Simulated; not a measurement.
# The antisite C_Si (site 1) in SiC (P6_3mc) at charge +2, part 2 of 2

How does the lattice of SiC (P6_3mc) respond to C_Si (site 1) at charge +2, and which states lie at the filling edge? The model is a cell of 108 host atoms with 1 Si taken out and 1 C put in.

Plane-wave PAW DFT, r2SCAN; relaxation and single points of a defect supercell at fixed charge in a uniform background.

So far. Step 2 (Geometry, r2SCAN): Among the atoms that came to bonding distance: C59–C101 1.68 Å (from 1.89); C71–C101 1.71 Å (from 1.89); C104–C101 1.69 Å (from 1.89).

### Step 3. Levels and charges at this geometry

Level of this step: plane-wave PAW DFT, r2SCAN; single point of a charged defect supercell on the structure relaxed with r2SCAN; PAW set soft_1.

Defect states can disperse in a cell of this size, so the energy is taken again at a 2×2×2 shifted mesh, on the relaxed structure. This run also reports how far each state near the gap is spread, and the spin density at the nuclei.

The sampling is now a 2×2×2 shifted mesh.

The input, qp2_M2.point/input.yaml:

```yaml
crystal:
  checkpoint: "../qp2_M2.relax.run"
  host: checkpoint
total_charge: 2
basis:
  ecutwfc: 500
  xc_grid: 2
hamiltonian:
  xc: r2scan
  pseudopotentials: { kind: paw, paw: { folder: soft_1 } }
kpoints:
  mp_grid: { grid: [2, 2, 2], shift: [0.5, 0.5, 0.5] }
magnetization:
  spin_polarized: true
  initial_magnetization: 2
  spin_locking: { lock_magnetization: hard }
scf:
  occupations: { method: fermi_dirac, width: 0.01 }
  max_iter: 60
output:
  forces: true
  eigenvalues: true
  charged_corrections:
    epsilon: [7.09, 7.09, 7.35]
    static_epsilon: [10.43, 10.43, 10.95]
    defect_position: [0.666667, 0.666667, 0.499722]
  eigenstates: { localisation: true }
  populations: true
  efg: {}
checkpoint:
  read: "../qp2_M2.relax.run"
  write: "../qp2_M2.point.run"
  compress: false
  write_wavefunctions: false
  write_every: 100000
```

Command:

```console
> dft run input.yaml --threads 4 --pin off --max-ram 15073MiB --backend cpu --events-out ev --progress --plain --runs-dir out
```

Numbers of over 12 decimals in the logs are rounded to 6 here.

The program printed:

```text
[...]
crystal.checkpoint: the structure is that of <dir>, a `relax` run, at its step 6: its result, under r2scan at a charge of 2 e; 108 atoms read, 0 with a starting moment; crystal.structure_sha256 for this input is
[...]
Crystal: 108 atoms, lattice volume = 1116.095 Å³
Basis set: ecut = 500 eV, 28399 PW (Γ), exchange–correlation on 144×144×240 points (8 copies of the dense FFT grid, shifted against one another)
Bands: 324, of which v1, the nominal top of the filled ones, is band 215 counted from 1 (214 counted from 0)
Symmetry: 1 space group operations
[...]
k-points: 4 of 8 (time reversal used)
[...]
Stability of the state it starts from, as read at its close in the collinear treatment: not read, because the mixer in use, unlike msr1, does not test its closes by its own steps (another_mixer); its run was given moments
Starting moments: Σ|m| = 2 μB on 108 of 108 sites; this step starts from the density that it was given
[...]
SCF iter  11: F=-47758.818176 eV  HF=-47758.818176 eV  |F-HF|=4.31e-9  |Δ(HF+E_count)|=   2.18e-8  Δρ=6.06e-7 (↑6.06e-7 ↓6.01e-7)  dr2=1.13e-8  dr2_τ=6.19e-11  dr2_m=1.79e-10  M=2.000 μB ∫|m|=2.274 μB  ethr=1.14e-11  ⟨swp⟩=3.2  Hψ=5770  notcnv=0
SCF 1 converged in 11 iterations: F = -47758.818176 eV  dr2 = 1.13e-8
[...]
this state was not tested for a lower state beside it, because the mixer in use, unlike msr1, does not test its closes by its own steps (another_mixer; see scf.mixing.algorithm and scf.lower_state_search)
SCF converged after 11 iterations
Magnetization: 2.0000 μB (216.0000 up, 214.0000 down)
Absolute magnetization: 2.2799 μB (∫|ρ↑−ρ↓|, with the PAW one-centre terms)
[...]
Per-site moments (μB) at R_I (Å): [(0.000990835, 0.777537), (0.00136538, 0.776262), (0.000996903, 0.777100), [... 105 left out ...]
Free energy (F): -47758.818176 eV
[...]
Internal energy: -47758.817491 eV  (E = F + TS)
E sigma→0 (E₀):  -47758.817833 eV
Entropy (-TS):   -0.000685 eV (-0.006 meV/atom)
Fermi energy:    9.134967 (↑ 10.614598, ↓ 9.049142) eV
[...]
--- Forces (eV/Å), atoms counted from 1 ---
  atom   1  Si    -0.09355100     0.05333556    -0.00869667
  atom   2  Si     0.13065722    -0.08227378     0.00927746
  [... 47 atoms left out ...]
  atom  50  Si     0.18762180    -0.12192143     0.02414610
  atom  51  Si    -0.11894012     0.04619976     0.02379153
  [... 7 atoms left out ...]
  atom  59  C      0.09152884    -0.16859868    -0.05842901
  [... 3 atoms left out ...]
  atom  63  Si    -0.09713835     0.02826013     0.05347035
  [... 7 atoms left out ...]
  atom  71  C      0.20410993    -0.09667626    -0.04187212
  [... 17 atoms left out ...]
  atom  89  Si    -0.09698425     0.10912345     0.04877068
  [... 8 atoms left out ...]
  atom  98  Si     0.17769000    -0.11240339     0.02806456
  [... 2 atoms left out ...]
  atom 101  C     -0.26212350     0.11851479     0.07419026
  [... 2 atoms left out ...]
  atom 104  C     -0.09458686     0.06578279    -0.01126479
  [... 2 atoms left out ...]
  atom 107  C      0.23247057     0.05748647    -0.04873404
  [... 1 atom left out ...]
  max |Σ_I F_I| component: 5.30e-2 eV/Å
--- PAW observables at the nuclei: V_zz in 10²¹ V/m², potentials from the cell's mean, atoms counted from 1 ---
  [... 98 lines on atoms farther from the defect left out ...]
  atom  50  Si V_zz =    +0.752419   η = 0.3769   by run symmetry: allowed
            electrostatic potential = -1361.349467 V   contact ρ = 12851.024801 e/Å³   contact ρ_s (e/Å³): all electrons -0.096898, valence -0.092848
  atom  51  Si V_zz =    +0.647343   η = 0.7587   by run symmetry: allowed
[...]
atom  59  C  V_zz =    +2.201163   η = 0.0112   by run symmetry: allowed
[...]
atom  63  Si V_zz =    -0.503566   η = 0.9467   by run symmetry: allowed
[...]
atom  71  C  V_zz =    +2.187624   η = 0.1202   by run symmetry: allowed
[...]
atom  89  Si V_zz =    -0.926857   η = 0.5485   by run symmetry: allowed
[...]
atom  98  Si V_zz =    +0.734762   η = 0.4531   by run symmetry: allowed
[...]
atom 101  C  V_zz =    +0.178349   η = 0.4634   by run symmetry: allowed
[...]
atom 104  C  V_zz =    +2.365501   η = 0.1430   by run symmetry: allowed
[...]
atom 107  C  V_zz =    +2.171820   η = 0.0107   by run symmetry: allowed
[...]
F Makov-Payne    = n/a  (the rows are of the electrons' constant alone; dft place-levels tells what screens the charge)
[...]
--- Band table (eV; the first three rows and the last of 8) ---
[...]
[... further k-points left out ...]
--- Löwdin populations: 108 sites ---
  site symbol       q [e]    m [muB]
     0     Si      2.9205    -0.0050
     1     Si      2.9163    -0.0050
  [... 47 atoms left out ...]
    49     Si      2.9414    -0.0052
    50     Si      2.9586    -0.0051
  [... 7 atoms left out ...]
    58      C      4.6684     0.0503
  [... 3 atoms left out ...]
    62     Si      2.9568    -0.0055
  [... 7 atoms left out ...]
    70      C      4.6747     0.0536
  [... 17 atoms left out ...]
    88     Si      2.9591    -0.0053
  [... 8 atoms left out ...]
    97     Si      2.9413    -0.0052
  [... 2 atoms left out ...]
   100      C      3.8849    -0.0043
  [... 2 atoms left out ...]
   103      C      4.6853     0.0560
  [... 2 atoms left out ...]
   106      C      4.6664     0.0510
  [... 1 atom left out ...]
  spilling = 0.009857 (of n_electrons = 430.000000)
```

Run time: 7.7 min. Hardware: 4 threads of Arm Neoverse V2, shared host; peak memory 9.1 GiB.

Under r2SCAN at a 2×2×2 shifted mesh the largest force component on this structure is 0.26 eV/Å, so it isn't at rest in these settings.

States next to the filling edge at the first k-point, on the run's own zero (eigenstates.tsv). The participation number counts the atoms that a state is spread over, of 108; bands count from 0.

| spin | band | energy (eV) | occupation | participation | largest share on | share |
| --- | --- | --- | --- | --- | --- | --- |
| down | 209 | 8.591 | 1.00 | 77.2 | C104 | 0.03 |
| down | 210 | 8.609 | 1.00 | 75.1 | C10 | 0.03 |
| down | 211 | 8.769 | 1.00 | 70.9 | C7 | 0.03 |
| down | 212 | 8.862 | 1.00 | 74.9 | C31 | 0.02 |
| down | 213 | 8.873 | 1.00 | 71.1 | C59 | 0.03 |
| down | 214 | 9.007 | 0.99 | 77.3 | C107 | 0.03 |
| down | 215 | 9.135 | 0.00 | 80.9 | C107 | 0.02 |
| down | 216 | 12.201 | 0.00 | 100.2 | Si28 | 0.02 |
| down | 217 | 12.221 | 0.00 | 100.5 | Si4 | 0.02 |
| down | 218 | 12.463 | 0.00 | 95.8 | Si40 | 0.02 |
| down | 219 | 12.511 | 0.00 | 92.8 | Si75 | 0.02 |
| up | 210 | 8.553 | 1.00 | 76.0 | C10 | 0.03 |
| up | 211 | 8.722 | 1.00 | 71.4 | C43 | 0.03 |
| up | 212 | 8.803 | 1.00 | 74.9 | C31 | 0.02 |
| up | 213 | 8.812 | 1.00 | 71.4 | C59 | 0.03 |
| up | 214 | 8.960 | 1.00 | 79.2 | C107 | 0.03 |
| up | 215 | 9.069 | 1.00 | 81.2 | C107 | 0.02 |
| up | 216 | 12.184 | 0.00 | 100.3 | Si28 | 0.02 |
| up | 217 | 12.204 | 0.00 | 100.4 | Si4 | 0.02 |
| up | 218 | 12.445 | 0.00 | 95.7 | Si40 | 0.02 |
| up | 219 | 12.493 | 0.00 | 92.8 | Si75 | 0.02 |
| up | 220 | 12.775 | 0.00 | 104.9 | Si64 | 0.01 |

Under r2SCAN at the first k-point of a 2×2×2 shifted mesh, the highest filled state is spin up, spread over 81 of 108 atoms, and the lowest empty one, 0.07 eV above it, is spin down, spread over 81 of 108 atoms.

Valence electrons by atom (Löwdin), nearest atoms first, with the excess over far atoms of the same element, which can also hold differences between inequivalent host sites (the log counts sites from 0):

| atom | distance from the centre (Å) | electrons | excess |
| --- | --- | --- | --- |
| C101 | 0.00 | 3.885 | -1.069 |
| C59 | 1.68 | 4.668 | -0.285 |
| C107 | 1.68 | 4.666 | -0.287 |
| C104 | 1.68 | 4.685 | -0.268 |
| C71 | 1.71 | 4.675 | -0.279 |
| Si50 | 3.02 | 2.941 | 0.010 |
| Si98 | 3.02 | 2.941 | 0.010 |
| Si51 | 3.03 | 2.959 | 0.027 |

The atoms' spheres hold 1.41 of the 2 μB, none over 0.04 μB.

Contact couplings A = (2/3) μ0 ge μB gN μN ρs / (2S h), for each element's most abundant magnetic isotope:

| atom | isotope | distance from the centre (Å) | contact spin density (e/Å³) | A (MHz) |
| --- | --- | --- | --- | --- |
| Si98 | 29Si | 3.02 | -0.0971 | 6.4 |
| Si50 | 29Si | 3.02 | -0.0969 | 6.4 |
| Si77 | 29Si | 3.06 | -0.0949 | 6.2 |
| Si65 | 29Si | 3.05 | -0.0948 | 6.2 |
| Si62 | 29Si | 3.04 | -0.0927 | 6.1 |
| Si29 | 29Si | 3.04 | -0.0909 | 6.0 |
| Si5 | 29Si | 3.05 | -0.0908 | 6.0 |
| Si89 | 29Si | 3.04 | -0.0904 | 6.0 |
| Si53 | 29Si | 3.04 | -0.0901 | 5.9 |
| Si99 | 29Si | 3.04 | -0.0891 | 5.9 |

From the caveats of place-levels on the r2SCAN run of this state at a 2×2×2 shifted mesh, each cut to its opening words:

- charge +2 (2 μB): it parts from the run at its places by a charge that spreads by about 3.4 Å along one vector (1.4 Å or more is wide), by its potential at epsilon [7.09, 7.09, [...]
- charge +2 (2 μB): its alignment with the host at atomic sites is doubtful: the mean over the far sites moves by +0.1643 eV from their farther parts to their nearer, more than [...]
- charge +2 (2 μB): the host's ions (past the first shell or, of a walk that freed a part, those that it held) aren't shown at rest: they stand up to 0.061 Å off their sites, 0.89 [...]
- charge +2 (2 μB): its sublattices stand up to 0.0137 Å off the host's, which by the two runs' forces adds about +0.02 eV to its energy against the host's, and moves the band [...]
- charge +2 (2 μB): its moments are held at its close (magnetization.spin_locking), by a field of 0.086 eV a Bohr magneton, and its energy and levels are of the state that this [...]
- charge +2 (2 μB): flagged: stability check not made

### Step 4. Outcome

| Quantity | Value |
| --- | --- |
| charge | +2 |
| total moment | 2.00 μB, locked in the input |
| energy over the lowest state of this charge, uncorrected | 0.08 eV |
| energy gained in the first finished relaxation of this state as set up | 4.29 eV, from the randomly displaced start |
| largest displacement from the ideal sites | 0.21 Å |
| neighbours of C101 | C 1.67, C 1.68, C 1.69, C 1.71, Si 3.03, Si 3.03, Si 3.03, Si 3.03, Si 3.04, Si 3.04, Si 3.04, Si 3.04, Si 3.04, Si 3.05 Å |
| move of C101 off its site | 0.00 Å |
| highest filled state at the first k-point | spin up, spread over 81 of 108 atoms |
| lowest empty state at the first k-point | 0.07 eV above it, spin down, spread over 81 of 108 atoms |

At charge +2 the cell relaxes by 4.29 eV from its start (a figure that depends in part on that start) in its first finished relaxation; after the last one (r2SCAN) atoms stand up to 0.21 Å from the ideal sites; at the first k-point the highest filled state is spread over 81 of 108 atoms and the lowest empty one lies 0.07 eV above it. place-levels (r2SCAN) holds charge +2 at 0 μB (lowest) and 2 μB (0.08 eV over the lowest), and puts (+2/+1) at 0.00 eV (with band filling) above the valence top, with a gap of 2.37 eV. Another run of this charge, with another spin or start, lies 0.08 eV lower under r2SCAN at a 2×2×2 shifted mesh, a margin that sampling or further relaxation can turn. The energy fell by 4.294 eV from the randomly displaced start; against the sites as typed, C107 ends farthest off, by 0.21 Å, once the mean shift is taken out. Under r2SCAN the spin or a carrier reads as spread out; as far as it is, those hyperfine couplings shrink as the cell grows and aren't those of a centre alone. Keep in mind: r2SCAN makes the gap too small and tends to spread out bound carriers; force components of up to 0.26 eV/Å remain in a run at the final settings.

[Logs are printed without paths, hosts, clocks, repeated set-up lines and the standing remarks that a program may print on its own settings, such as how far it seeks lower states.]

[Hosts, paths, dates, database ids (printed as entryN), source tags and the programs' standing remarks are cut or masked in the printed files.]

[A defect's name tells the site on which it was built; relaxed atoms can leave that site.]

[For some hosts the program warned that the k-mesh of the response run may be too coarse for force constants and the static dielectric constant; such warnings are not shown here.]
